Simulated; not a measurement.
# Charge state 0 of In_i (4-fold void) in In2O3 (R-3c), part 2 of 2

One charge state (0) of a self-interstitial in In2O3 (R-3c), run in a cell of 80 host atoms with 1 In put in.

Plane-wave PAW DFT, r2SCAN; relaxation and single points of a defect supercell.

So far: Set-up; Geometry, r2SCAN.

**3. Single point on the relaxed structure**

Level of this step: plane-wave PAW DFT, r2SCAN; single point of a neutral defect supercell on the structure relaxed with r2SCAN; PAW set soft_1.

Defect states can disperse in a cell of this size, so the energy is taken again at a 2×2×2 shifted mesh, on the relaxed structure. This run also reports how far each state near the gap is spread, and the spin density at the nuclei.

The sampling is now a 2×2×2 shifted mesh.

File q0_M1.point/input.yaml:

```yaml
crystal:
  checkpoint: "../q0_M1.relax.run"
  host: checkpoint
basis:
  ecutwfc: 500
  xc_grid: 2
hamiltonian:
  xc: r2scan
  pseudopotentials: { kind: paw, paw: { folder: soft_1 } }
kpoints:
  mp_grid: { grid: [2, 2, 2], shift: [0.5, 0.5, 0.5] }
magnetization:
  spin_polarized: true
  initial_magnetization: 1
  spin_locking: { lock_magnetization: hard }
scf:
  occupations: { method: fermi_dirac, width: 0.01 }
  max_iter: 100
output:
  forces: true
  eigenvalues: true
  charged_corrections:
    epsilon: [5.22, 5.22, 4.98]
    static_epsilon: [12.14, 12.14, 15.15]
    defect_position: [0.232823, 0.310221, 0.176441]
  eigenstates: { localisation: true }
  populations: true
  efg: {}
checkpoint:
  read: "../q0_M1.relax.run"
  write: "../q0_M1.point.run"
  compress: false
  write_wavefunctions: false
  write_every: 100000
```

Run with:

```console
$ dft run input.yaml --threads 4 --pin off --max-ram 15073MiB --backend cpu --events-out ev --progress --plain --runs-dir out
```

Numbers of over 12 decimals in the logs are rounded to 6 here.

Output:

```text
[...]
crystal.checkpoint: the structure is that of <dir>, a `relax` run, at its step 8: its result, under r2scan at a charge of 0 e; 81 atoms read, 0 with a starting moment; crystal.structure_sha256 for this input is
In: output.efg is read without spin–orbit coupling, which moves field gradients at and beside such atoms by some per cent and up to a factor of two; PAW files take it under magnetization.noncollinear and magnetization.spin_orbit
[...]
Crystal: 81 atoms, lattice volume = 1020.616 Å³
Basis set: ecut = 500 eV, 25859 PW (Γ), exchange–correlation on 180×180×180 points (8 copies of the dense FFT grid, shifted against one another)
Bands: 440, of which v1, the nominal top of the filled ones, is band 359 counted from 1 (358 counted from 0)
Symmetry: 1 space group operations
[...]
k-points: 4 of 8 (time reversal used)
[...]
Stability of the state it starts from, as read at its close in the collinear treatment: not read, because the mixer in use, unlike msr1, does not test its closes by its own steps (another_mixer); its run was given moments
Starting moments: Σ|m| = 1 μB on 81 of 81 sites; this step starts from the density that it was given
[...]
SCF iter  10: F=-212500.707323 eV  HF=-212500.707323 eV  |F-HF|=1.75e-10  |Δ(HF+E_count)|=   1.25e-8  Δρ=6.26e-7 (↑6.00e-7 ↓6.26e-7)  dr2=1.09e-8  dr2_τ=1.28e-10  dr2_m=1.45e-10  M=1.000 μB ∫|m|=1.048 μB  ethr=6.36e-12  ⟨swp⟩=3.0  Hψ=8388  notcnv=0
SCF 1 converged in 10 iterations: F = -212500.707323 eV  dr2 = 1.09e-8
[...]
this state was not tested for a lower state beside it, because the mixer in use, unlike msr1, does not test its closes by its own steps (another_mixer; see scf.mixing.algorithm and scf.lower_state_search)
SCF converged after 10 iterations
Magnetization: 1.0000 μB (359.0000 up, 358.0000 down)
Absolute magnetization: 1.0302 μB (∫|ρ↑−ρ↓|, with the PAW one-centre terms)
[...]
Per-site moments (μB) at R_I (Å): [(0.00279365, 0.863806), (0.00301901, 0.857602), (0.00280407, 0.863794), [... 78 left out ...]
Free energy (F): -212500.707323 eV
[...]
Internal energy: -212500.707322 eV  (E = F + TS)
E sigma→0 (E₀):  -212500.707322 eV
Entropy (-TS):   -0.000001 eV (-0.000 meV/atom)
Fermi energy:    12.611828 (↑ 12.823505, ↓ 12.214111) eV
[...]
--- Forces (eV/Å), atoms counted from 1 ---
  atom   1  In    -0.00110557     0.00044970    -0.07711209
  atom   2  In    -0.00045404     0.00303741    -0.00123696
  atom   3  In    -0.00061114     0.00045057     0.08036386
  [... 1 atom left out ...]
  atom   5  O     -0.04540613    -0.02791636    -0.06090107
  atom   6  O     -0.00283991     0.05717401    -0.05817086
  atom   7  O      0.04640070    -0.02866635    -0.05886637
  atom   8  O      0.05156039     0.02873006     0.05845943
  atom   9  O     -0.05058263     0.02503989     0.05750581
  atom  10  O     -0.00018286    -0.05656595     0.05881597
  [... 1 atom left out ...]
  atom  12  In    -0.00010276    -0.02595683    -0.00469586
  [... 11 atoms left out ...]
  atom  24  In     0.02297432    -0.01347173     0.00423750
  [... 56 atoms left out ...]
  atom  81  In     0.00128300    -0.00099032     0.00047983
  max |Σ_I F_I| component: 8.37e-4 eV/Å
--- PAW observables at the nuclei: V_zz in 10²¹ V/m², potentials from the cell's mean, atoms counted from 1 ---
  [... 4 lines on atoms farther from the defect left out ...]
  atom   3  In V_zz =    +0.042362   η = 0.3532   by run symmetry: allowed
            electrostatic potential = -7942.607445 V   contact ρ = 1198075.641886 e/Å³   contact ρ_s (e/Å³): all electrons +1.891907, valence +1.836445
  [... 2 lines on atoms farther from the defect left out ...]
  atom   5  O  V_zz =    -3.449196   η = 0.5982   by run symmetry: allowed
[...]
atom   6  O  V_zz =    -3.449736   η = 0.6022   by run symmetry: allowed
[...]
atom   7  O  V_zz =    -3.442274   η = 0.6063   by run symmetry: allowed
[...]
atom   8  O  V_zz =    -3.445935   η = 0.6041   by run symmetry: allowed
[...]
atom   9  O  V_zz =    -3.448945   η = 0.6014   by run symmetry: allowed
[...]
atom  10  O  V_zz =    -3.450717   η = 0.6012   by run symmetry: allowed
[...]
atom  12  In V_zz =    +7.103562   η = 0.7952   by run symmetry: allowed
[...]
atom  24  In V_zz =    +7.086059   η = 0.7957   by run symmetry: allowed
[...]
atom  81  In V_zz =    +0.080512   η = 0.4025   by run symmetry: allowed
[...]
--- Band table (eV; the first three rows and the last of 8) ---
[...]
[... further k-points left out ...]
--- Löwdin populations: 81 sites ---
  site symbol       q [e]    m [muB]
     0     In     11.8132     0.0146
     1     In     11.7805     0.0172
     2     In     11.8134     0.0147
  [... 1 atom left out ...]
     4      O      6.7796     0.0142
     5      O      6.7796     0.0142
     6      O      6.7796     0.0141
     7      O      6.7797     0.0141
     8      O      6.7796     0.0142
     9      O      6.7797     0.0141
  [... 1 atom left out ...]
    11     In     11.7853     0.0182
  [... 11 atoms left out ...]
    23     In     11.7853     0.0181
  [... 56 atoms left out ...]
    80     In     11.8484     0.0157
  spilling = 0.003686 (of n_electrons = 717.000000)
```

Elapsed: 10 min, on 4 threads of Arm Neoverse V2, shared host; peak memory 11 GiB; 40 min of CPU time.

Under r2SCAN at a 2×2×2 shifted mesh the largest force component on this structure is 0.08 eV/Å.

From eigenstates.tsv, first k-point; energies on the run's zero. The participation number counts the atoms that a state is spread over, of 81; bands count from 0.

```
spin  band  energy (eV)  occupation  participation  largest share on  share
down   352        8.772        1.00           32.9               O35   0.07
down   353        8.772        1.00           32.9               O59   0.06
down   354        8.801        1.00           42.0               O80   0.04
down   355        8.836        1.00           29.4               O18   0.08
down   356        8.836        1.00           29.4               O26   0.08
down   357       10.916        1.00           80.3               In2   0.02
down   358       12.752        0.00           78.6               In4   0.02
down   359       13.829        0.00           48.4              In81   0.05
down   360       14.088        0.00           55.7              In14   0.04
down   361       14.089        0.00           55.8              In42   0.04
down   362       14.211        0.00           49.8               In3   0.06
  up   353        8.753        1.00           32.7               O59   0.06
  up   354        8.780        1.00           42.1               O80   0.04
  up   355        8.819        1.00           29.2               O18   0.08
  up   356        8.819        1.00           29.2               O26   0.08
  up   357       10.878        1.00           80.3               In2   0.02
  up   358       12.713        1.00           78.6               In4   0.02
  up   359       13.789        0.00           48.1              In81   0.05
  up   360       14.054        0.00           55.1              In14   0.04
  up   361       14.055        0.00           55.2              In42   0.04
  up   362       14.169        0.00           49.3               In3   0.06
  up   363       14.210        0.00           50.4              In72   0.05
```

Löwdin populations of the atoms near the centre, and their excess over far atoms of the same element, which can also hold differences between inequivalent host sites (the log counts sites from 0):

```
atom  distance from the centre (Å)  electrons  excess
In81                          0.78     11.848   0.076
  O5                          1.80      6.780  -0.005
  O6                          1.85      6.780  -0.005
  O9                          1.86      6.780  -0.005
 In3                          2.48     11.813   0.041
In24                          2.61     11.785   0.013
  O7                          2.69      6.780  -0.005
 O10                          2.69      6.780  -0.005
```

The atoms' spheres hold 0.57 of the 1 μB, none over 0.02 μB.

Contact couplings A = (2/3) μ0 ge μB gN μN ρs / (2S h), for each element's most abundant magnetic isotope:

```
atom  isotope  distance from the centre (Å)  contact spin density (e/Å³)  A (MHz)
In12    115In                          2.77                         2.82    411.3
In44    115In                          3.39                         2.81    410.9
In14    115In                          3.87                         2.81    410.8
In24    115In                          2.61                         2.81    410.7
In42    115In                          3.33                         2.81    410.7
In22    115In                          3.98                         2.81    410.5
In72    115In                          5.74                         2.80    408.7
In74    115In                          5.78                         2.80    408.2
In81    115In                          0.78                         2.73    399.0
 In4    115In                          5.30                         2.16    314.7
```

**4. Outcome**

```yaml
charge: 0
total_moment: 1.00 μB, locked in the input
energy_gained_in_the_first_finished_relaxation_of_this_state_as_set_up: 10.00 eV, from the start as set up
largest_displacement_from_the_places_given_at_the_start: 0.79 Å
neighbours_of_in81: O 2.17, O 2.17, O 2.17, O 2.17, O 2.17, O 2.17 Å
states_at_the_filling_edge: highest filled above lowest empty
```

What this shows: At charge 0 the cell relaxes by 10.00 eV from its start (a figure that depends in part on that start) in its first finished relaxation; after the last one (r2SCAN) atoms stand up to 0.79 Å from the places given at the start. The energy fell by 9.997 eV from the randomly displaced start; against the sites as typed, In81 ends farthest off, by 0.79 Å, once the mean shift is taken out. In81 ends 0.78 Å from where it was put, so the defect's name tells the start alone. Under r2SCAN at a 2×2×2 shifted mesh, the highest filled level lies above the lowest empty one, over k-points or spin channels, under a smearing of 0.01 eV. Under r2SCAN the spin or a carrier reads as spread out; as far as it is, those hyperfine couplings shrink as the cell grows and aren't those of a centre alone. Limits: r2SCAN makes the gap too small and tends to spread out bound carriers; spin–orbit coupling, which can matter with heavy atoms, is left out.

[Logs are printed without paths, hosts, clocks, repeated set-up lines and the standing remarks that a program may print on its own settings, such as how far it seeks lower states.]

[Hosts, paths, dates, database ids (printed as entryN), source tags and the programs' standing remarks are cut or masked in the printed files.]

[A defect's name tells the site on which it was built; relaxed atoms can leave that site.]

[For some hosts the program warned that the k-mesh of the response run may be too coarse for force constants and the static dielectric constant; such warnings are not shown here.]
